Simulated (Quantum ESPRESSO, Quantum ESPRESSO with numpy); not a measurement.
Records of electronic-structure calculations.

```json
{"subject": "Band extrema and thermoelectric coefficients of AgI (Iodargyrite)", "lattice_ang": [[4.59, 0.0, 0.0], [-2.295, 3.9751, 0.0], [0.0, 0.0, 7.52]], "atoms": [["Ag", 0.6667, 0.3333, 0.63], ["Ag", 0.3333, 0.6667, 0.13], ["I", 0.6667, 0.3333, 0.0], ["I", 0.3333, 0.6667, 0.5]], "method": "DFT PBEsol, scalar-relativistic, plane waves, PseudoDojo norm-conserving pseudopotentials", "program": "Quantum ESPRESSO 7.5 and Quantum ESPRESSO with numpy post-processing", "settings_of_one_run": "cutoff 82 Ry, 9×9×4 k-mesh, fixed occupations, 36 bands", "cost": "4 runs, 3.2 min in all on 4 MPI ranks of Intel Xeon 6975P-C (Granite Rapids), shared host (the runs of this entry)", "notes": "The database entry behind the starting cell is an old determination (1935). Semilocal functionals usually give gaps that are too small, and light masses that are too light along with them. Spin–orbit coupling is left out, which can shift and split bands of the heavier elements.", "results": {"gap": "1.237 eV, direct", "valence_band_maximum": "Γ", "conduction_band_minimum": "Γ", "electron_masses_m": "0.146, 0.162, 0.162", "hole_masses_along_100_from_the_top_branch_down_m": "1.52, 0.176, 1.25", "hole_masses_along_001_from_the_top_branch_down_m": "1.34, 1.34, 0.151", "seebeck_coefficient_at_300_k_n_type_1e19_cm_minus3_x_y_z": "-101, -101, -102 µV/K", "seebeck_coefficient_at_300_k_p_type_1e19_cm_minus3_x_y_z": "373, 373, 390 µV/K"}}
```

[Launcher and loader lines and one remark on files are left out of these logs.]

[Logs are printed without paths, hosts, clocks, repeated set-up lines and the standing remarks that a program may print on its own settings, such as how far it seeks lower states.]

[Hosts, paths, dates, database ids (printed as entryN), source tags and the programs' standing remarks are cut or masked in the printed files.]
